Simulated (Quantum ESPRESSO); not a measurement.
# Li2O (Fm-3m): zone-centre phonons, part 2 of 5

Aim: the zone-centre modes of Li2O (Fm-3m).

Quantum ESPRESSO 7.5; DFT PBE, scalar-relativistic, plane waves, GBRV ultrasoft pseudopotentials.

So far. Step 2 (A first look): A gap of 5.0 eV opens on this mesh, so the crystal is taken as an insulator; the start stands at 0.86 GPa. Step 4 (Self-consistent run for the response): The cell stands at -0.11 GPa, close enough for phonons.

## Step 5: Linear response at Γ

At q = 0 one unit cell holds all displacements; symmetry groups them into irreducible representations that are solved one by one. The response to a field gives ε∞ and the Born charges, which polar modes need.

Input file ph.in:

```
phonons
 &inputph
    prefix='x',
    outdir='./tmp',
    fildyn='g.dyn',
    tr2_ph=1.0d-18,
    epsil=.true.,
 /
0.000000000000 0.000000000000 0.000000000000
```

Run with:

```sh
$ OMP_NUM_THREADS=1 mpirun -n 4 ph.x -nk 4 -in ph.in > ph.out
```

Output:

```text
[banners, grids, parts of the stress and lines that vanish by symmetry left out]
[banner, memory and clock lines left out]
Program PHONON v.7.5

     ./tmp/x.save/

     IMPORTANT: XC functional enforced from input :
     Exchange-correlation= PBE
                           (   1   4   3   4   0   0   0)
     Any further DFT definition will be discarded
     Please, verify this is what you really want

     G-vector sticks info

     Reading collected, re-writing distributed wavefunctions in ./tmp/

     Number and degeneracy of irreps per q-point
       N         xq(1)         xq(2)         xq(3)   N irreps
       1   0.000000000   0.000000000   0.000000000       3
        3   3   3

     Calculation of q =    0.0000000   0.0000000   0.0000000

     phonons

     bravais-lattice index     =            0
     lattice parameter (alat)  =       6.1816  a.u.
     unit-cell volume          =     167.0305 (a.u.)^3
     number of atoms/cell      =            3
     number of atomic types    =            2
     kinetic-energy cut-off    =      55.0000  Ry
     charge density cut-off    =     440.0000  Ry
     convergence threshold     =      1.0E-18
     beta                      =       0.7000
     number of iterations used =            4
     Exchange-correlation= PBE
                           (   1   4   3   4   0   0   0)

     celldm(1)=    6.18164  celldm(2)=    0.00000  celldm(3)=    0.00000
     celldm(4)=    0.00000  celldm(5)=    0.00000  celldm(6)=    0.00000

     crystal axes: (cart. coord. in units of alat)
               a(1) = ( -0.7071  0.0000  0.7071 )
               a(2) = (  0.0000  0.7071  0.7071 )
               a(3) = ( -0.7071  0.7071  0.0000 )

     reciprocal axes: (cart. coord. in units 2 pi/alat)
               b(1) = ( -0.7071 -0.7071  0.7071 )
               b(2) = (  0.7071  0.7071  0.7071 )
               b(3) = ( -0.7071  0.7071 -0.7071 )

     Atoms inside the unit cell:

     Cartesian axes

     site n.  atom      mass           positions (alat units)
        1  Li      6.9400   tau(    1) = (   -1.06066    1.06066    1.06066  )
        2  Li      6.9400   tau(    2) = (   -0.35355    0.35355    0.35355  )
        3  O      15.9990   tau(    3) = (    0.00000    0.00000    0.00000  )

     Computing dynamical matrix for
                    q = (   0.0000000   0.0000000   0.0000000 )

     49 Sym.Ops. (with q -> -q+G )

     G cutoff =  425.8926  (  26133 G-vectors)     FFT grid: ( 45, 45, 45)
     G cutoff =  212.9463  (   9257 G-vectors)  smooth grid: ( 30, 30, 30)
     number of k points=    29
                       cart. coord. in units 2pi/alat
        k(    1) = (   0.0000000   0.0000000   0.0000000), wk =   0.0039062
        k(    2) = (  -0.0883883   0.0883883  -0.0883883), wk =   0.0312500
        k(    3) = (  -0.1767767   0.1767767  -0.1767767), wk =   0.0312500
        [... further k-points left out ...]

     PseudoPot. # 1 for Li read from file:
     ./pseudo/Li.upf
     Pseudo is Ultrasoft, Zval =  3.0
     Using radial grid of  751 points,  5 beta functions with:
                l(1) =   0
                l(2) =   0
                l(3) =   0
                l(4) =   1
                l(5) =   1
     Q(r) pseudized with 10 coefficients,  rinner =    1.150   1.150   1.150

     PseudoPot. # 2 for O  read from file:
     ./pseudo/O.upf
     Pseudo is Ultrasoft + core correction, Zval =  6.0
     Using radial grid of  737 points,  5 beta functions with:
                l(1) =   0
                l(2) =   0
                l(3) =   1
                l(4) =   1
                l(5) =   2
     Q(r) pseudized with  8 coefficients,  rinner =    0.900   0.900   0.900
                                                       0.900   0.900

     Mode symmetry, O_h (m-3m)  point group:

     Electric field:
     Dielectric constant
     Born effective charges as d Force / d E

     Atomic displacements:
     There are    3 irreducible representations

     Representation     1      3 modes -  To be done

     Representation     2      3 modes -  To be done

     Representation     3      3 modes -  To be done

     Alpha used in Ewald sum =   2.8000

     Electric Fields Calculation

      iter #   1   av.it.:   7.2
      thresh= 1.000E-02 alpha_mix =  0.700 |ddv_scf|^2 =  2.243E-08

      iter #   2   av.it.:  12.4
      thresh= 1.498E-05 alpha_mix =  0.700 |ddv_scf|^2 =  1.466E-09

      iter #   3   av.it.:  11.5
      thresh= 3.829E-06 alpha_mix =  0.700 |ddv_scf|^2 =  8.253E-11

      iter #   4   av.it.:  11.4
      thresh= 9.085E-07 alpha_mix =  0.700 |ddv_scf|^2 =  4.529E-13

      iter #   5   av.it.:  12.8
      thresh= 6.730E-08 alpha_mix =  0.700 |ddv_scf|^2 =  1.483E-15

      iter #   6   av.it.:  12.6
      thresh= 3.851E-09 alpha_mix =  0.700 |ddv_scf|^2 =  1.661E-17

      iter #   7   av.it.:  12.2
      thresh= 4.076E-10 alpha_mix =  0.700 |ddv_scf|^2 =  4.507E-19

     End of electric fields calculation

          Dielectric constant in cartesian axis

          (       2.911446625      -0.000000000       0.000000000 )
          (      -0.000000000       2.911446625       0.000000000 )
          (       0.000000000      -0.000000000       2.911446625 )

          Effective charges (d Force / dE) in cartesian axis without acoustic sum rule applied (asr)

           atom    1  Li    Mean Z*:        0.90576
      Ex  (        0.90576       -0.00000       -0.00000 )
      Ey  (       -0.00000        0.90576        0.00000 )
      Ez  (       -0.00000        0.00000        0.90576 )
           atom    2  Li    Mean Z*:        0.90576
      Ex  (        0.90576       -0.00000       -0.00000 )
      Ey  (       -0.00000        0.90576        0.00000 )
      Ez  (       -0.00000        0.00000        0.90576 )
           atom    3  O     Mean Z*:       -1.81109
      Ex  (       -1.81109       -0.00000        0.00000 )
      Ey  (       -0.00000       -1.81109       -0.00000 )
      Ez  (        0.00000       -0.00000       -1.81109 )

          Effective charges Sum: Mean:        0.00042
              0.00042       -0.00000        0.00000
             -0.00000        0.00042        0.00000
              0.00000       -0.00000        0.00042

          Effective charges (d Force / dE) in cartesian axis with asr applied:
           atom    1  Li    Mean Z*:        0.90561
      E*x (        0.90561        0.00000       -0.00000 )
      E*y (        0.00000        0.90561        0.00000 )
      E*z (       -0.00000        0.00000        0.90561 )
           atom    2  Li    Mean Z*:        0.90561
      E*x (        0.90561        0.00000       -0.00000 )
      E*y (        0.00000        0.90561        0.00000 )
      E*z (       -0.00000        0.00000        0.90561 )
           atom    3  O     Mean Z*:       -1.81123
      E*x (       -1.81123       -0.00000        0.00000 )
      E*y (       -0.00000       -1.81123       -0.00000 )
      E*z (        0.00000       -0.00000       -1.81123 )

     Representation #   1 modes #   1   2   3

     Self-consistent Calculation

      iter #   1   av.it.:   6.8
      thresh= 1.000E-02 alpha_mix =  0.700 |ddv_scf|^2 =  9.030E-08

      iter #   2   av.it.:  12.7
      thresh= 3.005E-05 alpha_mix =  0.700 |ddv_scf|^2 =  3.714E-09

      iter #   3   av.it.:  13.0
      thresh= 6.094E-06 alpha_mix =  0.700 |ddv_scf|^2 =  3.113E-11

      iter #   4   av.it.:  12.2
      thresh= 5.580E-07 alpha_mix =  0.700 |ddv_scf|^2 =  1.670E-13

      iter #   5   av.it.:  12.9
      thresh= 4.087E-08 alpha_mix =  0.700 |ddv_scf|^2 =  1.016E-15

      iter #   6   av.it.:  11.8
      thresh= 3.187E-09 alpha_mix =  0.700 |ddv_scf|^2 =  5.270E-17

      iter #   7   av.it.:  12.3
      thresh= 7.260E-10 alpha_mix =  0.700 |ddv_scf|^2 =  1.639E-19

     End of self-consistent calculation

     Convergence has been achieved

     Representation #   2 modes #   4   5   6

     Self-consistent Calculation

[...]
End of self-consistent calculation

     Convergence has been achieved

     Representation #   3 modes #   7   8   9

     Self-consistent Calculation

[...]
iter #   2   av.it.:  13.3
      thresh= 2.345E-05 alpha_mix =  0.700 |ddv_scf|^2 =  2.849E-09

      iter #   3   av.it.:  13.5
      thresh= 5.337E-06 alpha_mix =  0.700 |ddv_scf|^2 =  2.399E-11

      iter #   4   av.it.:  13.3
      thresh= 4.898E-07 alpha_mix =  0.700 |ddv_scf|^2 =  1.533E-12

      iter #   5   av.it.:  12.7
      thresh= 1.238E-07 alpha_mix =  0.700 |ddv_scf|^2 =  5.656E-15

      iter #   6   av.it.:  13.0
      thresh= 7.521E-09 alpha_mix =  0.700 |ddv_scf|^2 =  3.771E-17

      iter #   7   av.it.:  12.7
      thresh= 6.141E-10 alpha_mix =  0.700 |ddv_scf|^2 =  2.480E-18

      iter #   8   av.it.:  13.4
      thresh= 1.575E-10 alpha_mix =  0.700 |ddv_scf|^2 =  3.383E-20

     End of self-consistent calculation

     Convergence has been achieved

     Number of q in the star =    1
     List of q in the star:
          1   0.000000000   0.000000000   0.000000000

          Dielectric constant in cartesian axis

          (       2.911446625      -0.000000000       0.000000000 )
          (      -0.000000000       2.911446625       0.000000000 )
          (       0.000000000      -0.000000000       2.911446625 )

          Effective charges (d Force / dE) in cartesian axis without acoustic sum rule applied (asr)

           atom    1  Li    Mean Z*:        0.90576
      Ex  (        0.90576       -0.00000       -0.00000 )
      Ey  (       -0.00000        0.90576        0.00000 )
      Ez  (       -0.00000        0.00000        0.90576 )
           atom    2  Li    Mean Z*:        0.90576
      Ex  (        0.90576       -0.00000       -0.00000 )
      Ey  (       -0.00000        0.90576        0.00000 )
      Ez  (       -0.00000        0.00000        0.90576 )
           atom    3  O     Mean Z*:       -1.81109
      Ex  (       -1.81109       -0.00000        0.00000 )
      Ey  (       -0.00000       -1.81109       -0.00000 )
      Ez  (        0.00000       -0.00000       -1.81109 )

          Effective charges Sum: Mean:        0.00042
              0.00042       -0.00000        0.00000
             -0.00000        0.00042        0.00000
              0.00000       -0.00000        0.00042

          Effective charges (d Force / dE) in cartesian axis with asr applied:
           atom    1  Li    Mean Z*:        0.90561
      E*x (        0.90561        0.00000       -0.00000 )
      E*y (        0.00000        0.90561        0.00000 )
      E*z (       -0.00000        0.00000        0.90561 )
           atom    2  Li    Mean Z*:        0.90561
      E*x (        0.90561        0.00000       -0.00000 )
      E*y (        0.00000        0.90561        0.00000 )
      E*z (       -0.00000        0.00000        0.90561 )
           atom    3  O     Mean Z*:       -1.81123
      E*x (       -1.81123       -0.00000        0.00000 )
      E*y (       -0.00000       -1.81123       -0.00000 )
      E*z (        0.00000       -0.00000       -1.81123 )

     Diagonalizing the dynamical matrix

     q = (    0.000000000   0.000000000   0.000000000 )

 **************************************************************************
     freq (    1) =      -0.345795 [THz] =     -11.534493 [cm-1]
     freq (    2) =      -0.345795 [THz] =     -11.534493 [cm-1]
     freq (    3) =      -0.345795 [THz] =     -11.534493 [cm-1]
     freq (    4) =      12.708915 [THz] =     423.923761 [cm-1]
     freq (    5) =      12.708915 [THz] =     423.923761 [cm-1]
     freq (    6) =      12.708915 [THz] =     423.923761 [cm-1]
     freq (    7) =      15.595885 [THz] =     520.222732 [cm-1]
     freq (    8) =      15.595885 [THz] =     520.222732 [cm-1]
     freq (    9) =      15.595885 [THz] =     520.222732 [cm-1]
 **************************************************************************

     Mode symmetry, O_h (m-3m)  point group:

     freq (   1-   3) =        -11.5  [cm-1]   --> T_1u G_15  G_4- I
     freq (   4-   6) =        423.9  [cm-1]   --> T_1u G_15  G_4- I
     freq (   7-   9) =        520.2  [cm-1]   --> T_2g G_25' G_5+ R
```

The job ended after 22 s (4 MPI ranks of AMD EPYC 9B45 (Zen 5), shared host; 86 s of CPU time).

Numbers from this step:

```yaml
miss_of_the_charge_sum_rule: 4.30e-4 e
largest_acoustic_frequency_at_the_zone_centre_before_the_sum_rule: -11.53 cm⁻¹
highest_optical_zone_centre_mode_no_lo_to_term: 520.2 cm⁻¹
lowest_optical_zone_centre_mode: 423.9 cm⁻¹
mean_high_frequency_dielectric_constant: 2.911
largest_born_charge_in_size_third_of_the_trace: 1.811 e
```

Born charge (rows field, columns displacement), before the sum rule (e), principal values of the symmetric part by kind of site:

| atom | atoms with these values | low | middle | high | mean |
| --- | --- | --- | --- | --- | --- |
| Li1 | 2 | 0.91 | 0.91 | 0.91 | 0.91 |
| O3 | 1 | -1.81 | -1.81 | -1.81 | -1.81 |

In full for O3:

```
-1.81  0.00  0.00
 0.00 -1.81  0.00
 0.00  0.00 -1.81
```

High-frequency dielectric tensor:

```
2.91 0.00 0.00
0.00 2.91 0.00
0.00 0.00 2.91
```

The acoustic modes at Γ come out as far as 11.5 cm⁻¹ from zero, where they should vanish, a sizeable error of basis and grid; the Born charges miss their sum rule by 4.3e-4 e, which is good.

## Step 6: Modes with the sum rule

A rigid shift of the crystal must cost nothing, but grids and finite bases break this; the acoustic sum rule is imposed before the matrix is diagonalised again. With Born charges the intensities follow, and the static dielectric tensor.

Input file dynmat.in:

```
 &input
    fildyn='g.dyn',
    asr='simple',
    fileig='dynmat.eig',
    lperm=.true.,
 /
```

Run with:

```sh
$ dynmat.x -in dynmat.in > dynmat.out
```

Output:

```text
[banner, memory and clock lines left out]
Program DYNMAT v.7.5

     Reading Dynamical Matrix from file g.dyn
     ...Force constants read
     ...epsilon and Z* read
     A direction for q was not specified:TO-LO splitting will be absent

     Polarizability (A^3 units)
     multiply by 0.610818 for Clausius-Mossotti correction
         3.764882   -0.000000    0.000000
        -0.000000    3.764882   -0.000000
         0.000000    0.000000    3.764882

     IR activities are in (D/A)^2/amu units

# mode   [cm-1]    [THz]      IR
    1     -0.00   -0.0000    0.0000
    2     -0.00   -0.0000    0.0000
    3      0.00    0.0000    0.0000
    4    424.08   12.7137   10.1836
    5    424.08   12.7137   10.1836
    6    424.08   12.7137   10.1836
    7    520.37   15.6004    0.0000
    8    520.37   15.6004    0.0000
    9    520.37   15.6004    0.0000

Electronic dielectric permittivity tensor (relative, adimensional)
         2.911447   -0.000000    0.000000
        -0.000000    2.911447   -0.000000
         0.000000    0.000000    2.911447

 ... with zone-center polar mode contributions
         7.790650   -0.000000    0.000000
        -0.000000    7.790650   -0.000000
         0.000000   -0.000000    7.790650

[end of the log left out, with the tail of the file of modes that dynmat.x writes under the same name]
```

Wall time 0.54 s (1 thread).

Read from the output:

```
highest optical zone-centre mode (no LO-TO term) : 520.4 cm⁻¹
lowest optical zone-centre mode                  : 424.1 cm⁻¹
mean static dielectric constant                  : 7.791
```

Unit eigenvectors of the mass-weighted matrix after the sum rule; no LO-TO term. Modes at Γ, with each element's share of the kinetic energy:

| mode | frequency (cm⁻¹) | symmetry | Li % | O % |
| --- | --- | --- | --- | --- |
| 1 | 0.0 | acoustic | 46 | 54 |
| 2 | 0.0 | acoustic | 46 | 54 |
| 3 | 0.0 | acoustic | 46 | 54 |
| 4 | 424.1 | T1u | 54 | 46 |
| 5 | 424.1 | T1u | 54 | 46 |
| 6 | 424.1 | T1u | 54 | 46 |
| 7 | 520.4 | T2g | 100 | 0 |
| 8 | 520.4 | T2g | 100 | 0 |
| 9 | 520.4 | T2g | 100 | 0 |

Displacements in mode 4 (424.1 cm⁻¹), the largest set to 1:
```
Li1 -1.00  0.00  0.00
Li2 -1.00  0.00  0.00
O3   0.87  0.00  0.00
```

Displacements in mode 9 (520.4 cm⁻¹), the largest set to 1:
```
Li1  1.00 -0.24 -0.06
Li2 -1.00  0.24  0.06
O3   0.00  0.00  0.00
```

Degenerate modes summed, no LO-TO term. Infrared lines, with heights relative to the strongest:

```csv
position (cm⁻¹),lines merged,label,"IR intensity, relative"
424,3,T1u,100
520,3,T2g,0.0
```

Static dielectric tensor (ions relaxed, fixed cell):

```
7.79 0.00 0.00
0.00 7.79 0.00
0.00 0.00 7.79
```

The rule moves no optical mode by more than 0.2 cm⁻¹.

(Part 2 of 5 ends here.)

[Host names and launcher messages were left out of these logs when they were recorded.]

[Logs are printed without paths, hosts, clocks, repeated set-up lines and the standing remarks that a program may print on its own settings, such as how far it seeks lower states.]

[Hosts, paths, dates, database ids (printed as entryN), source tags and the programs' standing remarks are cut or masked in the printed files.]
